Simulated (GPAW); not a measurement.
# How the form of the self-energy moves the gap of SnO (Romarchite)

How much does the gap of SnO (Romarchite) depend on the approximation to the self-energy?

Program: GPAW 26.7.0. Level of theory: LDA and many-body steps on it, plane waves. Results are calculated unless marked as measured.

Report form: the programs' logs are mostly left out.

## (1) The structure

Symmetry: P4/nmm, No. 129, tetragonal system. The conventional cell has a = 3.799 Å, b = 3.799 Å, c = 4.841 Å, α = 90.00°, β = 90.00°, γ = 90.00°. Nearest to Sn lie 4 O at 2.22 Å. O has 4 Sn at 2.22 Å nearest. Farther neighbours and most contacts between anions are not listed.

Coordinates:

```xyz
4
Lattice="3.7986 0.0000 0.0000 0.0000 3.7986 0.0000 0.0000 0.0000 4.8408" Properties=species:S:1:pos:R:3 pbc="T T T"
Sn    1.8993    0.0000    1.1468
Sn    0.0000    1.8993    3.6940
O     0.0000    0.0000    0.0000
O     1.8993    1.8993    0.0000
```

The cell and positions come from the Crystallography Open Database and are kept as given unless a step says otherwise.

## (2) Empty states on the mesh, 4×4×4 mesh, 231 bands

This step: GPAW 26.7.0; DFT, LDA, plane waves, PAW.

The sums over transitions need many empty states on a uniform mesh; this step solves for them.

The input, run.py:

```python
import json
import numpy as np
from gpaw.mpi import world
from gpaw import GPAW

calc = GPAW('gs.gpw').fixed_density(kpts={'size': (4, 4, 4), 'gamma': True},
    parallel={'domain': 1, 'band': 1},
    txt='nscf.txt')
calc.diagonalize_full_hamiltonian(nbands=231)
calc.write('full.gpw', mode='all')
res = {}
kpts = calc.get_ibz_k_points()
res['kpts'] = kpts
res['eigenvalues'] = [calc.get_eigenvalues(kpt=k) for k in range(len(kpts))]
res['n_electrons'] = calc.get_number_of_electrons()

if world.rank == 0:
    with open('result.json', 'w') as f:
        json.dump(res, f, default=lambda x: x.tolist())
```

Run with:

```bash
$ mpirun -n 4 gpaw python run.py
```

Run time: 1.8 min. Hardware: 4 MPI ranks of Intel Xeon Platinum 8259CL at 2.50GHz (Skylake/Cascade Lake), shared host; peak memory 2.6 GiB; 7.2 min of CPU time.

Numbers from this step:

| Property | Result |
| --- | --- |
| gap | 0.1472 eV |
| k of the valence top | 0, 0, 0 |
| k of the conduction bottom | 0.5, 0.5, 0 |
| least direct gap | 1.990 eV |
| k points computed | 18 |
| lowest point of the top converged band, above the valence top | 108.8409 eV |

On this mesh the gap is 0.147 eV.

## (3) G0W0, Godby-Needs plasmon pole

G0W0 replaces the xc potential by the self-energy, built once from these orbitals. Only a window of levels is corrected, while the sums run over the empty bands that the input names.

This step: G0W0 with a vertex from the rALDA kernel on LDA, plane waves, PAW.

The input, run.py:

```python
import json
import numpy as np
from gpaw.mpi import world
from gpaw.response.g0w0 import G0W0

gw = G0W0('full.gpw',
    filename='gw',
    kpts=[0, 15],
    bands=(18, 22),
    ecut=125,
    nbands=221,
    integrate_gamma='WS',
    ppa=True,
    xc='rALDA',
    fxc_mode=None,
    fxc_modes=['GWP', 'GWS', 'GWG'],
    do_GW_too=True)
gw.calculate()
res = {mode: {k: v for k, v in r.items() if k != 'sigma_eskwn'}
       for mode, r in gw.all_results.items()}

if world.rank == 0:
    with open('result.json', 'w') as f:
        json.dump(res, f, default=lambda x: x.tolist())
```

Run with:

```bash
$ mpirun -n 4 gpaw python run.py
```

Wall time 35 min (4 MPI ranks); peak memory 5.5 GiB; 2.3 h of CPU time.

Numbers from this step:

* gap with the vertex in the polarisability: 0.1459 eV
* gap with the vertex in the self-energy: 0.4212 eV
* gap with the vertex in both: 0.3690 eV
* G0W0 gap on the points computed: 0.2255 eV
* least direct G0W0 gap on the computed points: 2.609 eV
* Z at the valence top: 0.7869
* Z at the conduction bottom: 0.8157
* starting gap on the mesh: 0.1472 eV
* k of the valence top: 0, 0, 0
* k of the conduction bottom: 0.5, 0.5, 0

The gap on the mesh goes from 0.15 eV to 0.23 eV, a correction of +0.08 eV.

## (4) G0W0 with rALDA vertex

Edit run.py of step 3 so:

```diff
@@ -9,4 +9,4 @@
     bands=(18, 22),
-    ecut=125,
-    nbands=221,
+    ecut=75,
+    nbands=103,
     integrate_gamma='WS',
@@ -14,5 +14,3 @@
     xc='rALDA',
-    fxc_mode=None,
-    fxc_modes=['GWP', 'GWS', 'GWG'],
-    do_GW_too=True)
+    fxc_mode='GWG')
 gw.calculate()
```

Run with:

```bash
$ mpirun -n 4 gpaw python run.py
```

The job ended after 8.6 min (4 MPI ranks; peak memory 3 GiB).

Numbers from this step:

```
quasiparticle gap on the points computed              : 0.2368 eV
least direct quasiparticle gap on the computed points : 2.592 eV
Z at the valence top                                  : 0.7954
Z at the conduction bottom                            : 0.8257
starting gap on the mesh                              : 0.1472 eV
k of the valence top                                  : 0, 0, 0
k of the conduction bottom                            : 0.5, 0.5, 0
```

Against G0W0 in GPAW (4×4×4 mesh, 221 bands, screening to 125 eV, Godby-Needs plasmon pole), the gap moves by +0.011 eV.

## (5) The runs together

Times are wall times on 4 MPI ranks of Intel Xeon Platinum 8259CL at 2.50GHz (Skylake/Cascade Lake), shared host. The host was busy with other work, so they are no guide to cost.

```tsv
run	mesh	bands	screening cutoff (eV)	DFT gap (eV)	gap on the mesh (eV)	direct (eV)	time
G0W0, Godby-Needs plasmon pole	4×4×4	221	125	0.147	0.226	2.609	35 min
G0W0 with rALDA vertex	4×4×4	103	75	0.147	0.237	2.592	8.6 min
```

## (6) What came out

| Item | Value |
| --- | --- |
| G0W0, Godby-Needs plasmon pole | 0.226 eV |
| G0W0 with rALDA vertex | 0.237 eV |
| known limits | not at the basis limit; no spin-orbit coupling; coarse k mesh |

In words: G0W0 with rALDA vertex: +0.011 eV against G0W0, Godby-Needs plasmon pole, at other bands or cutoff, so not like for like. With the rALDA kernel as a vertex the gap is 0.15 eV (in the polarisability), 0.42 eV (in the self-energy) and 0.37 eV (in both), against 0.23 eV without. Bands and cutoff are finite, so the gap is not at the basis limit. The miss can reach some tenths of an eV and take either sign; the mesh is an error of its own. These stock PAW sets were not made for GW. In the G0W0 runs levels were corrected at 2 k points alone, so a gap called «on the mesh» is the least over those, and an edge elsewhere would be missed. The 4×4×4 mesh is coarse for this cell, which bears on the long-range parts of exchange and screening. The many-body steps are scalar-relativistic: spin-orbit coupling is not in them.

[Paths, hosts, dates, memory and timing lines, banners, echoed tables and standing remarks are left out of the program output.]

[Logs are printed without paths, hosts, clocks, repeated set-up lines and the standing remarks that a program may print on its own settings, such as how far it seeks lower states.]

[Runs of the session that timed out or met a known fault of the program may be left out.]

[Hosts, paths, dates, database ids (printed as entryN), source tags and the programs' standing remarks are cut or masked in the printed files.]
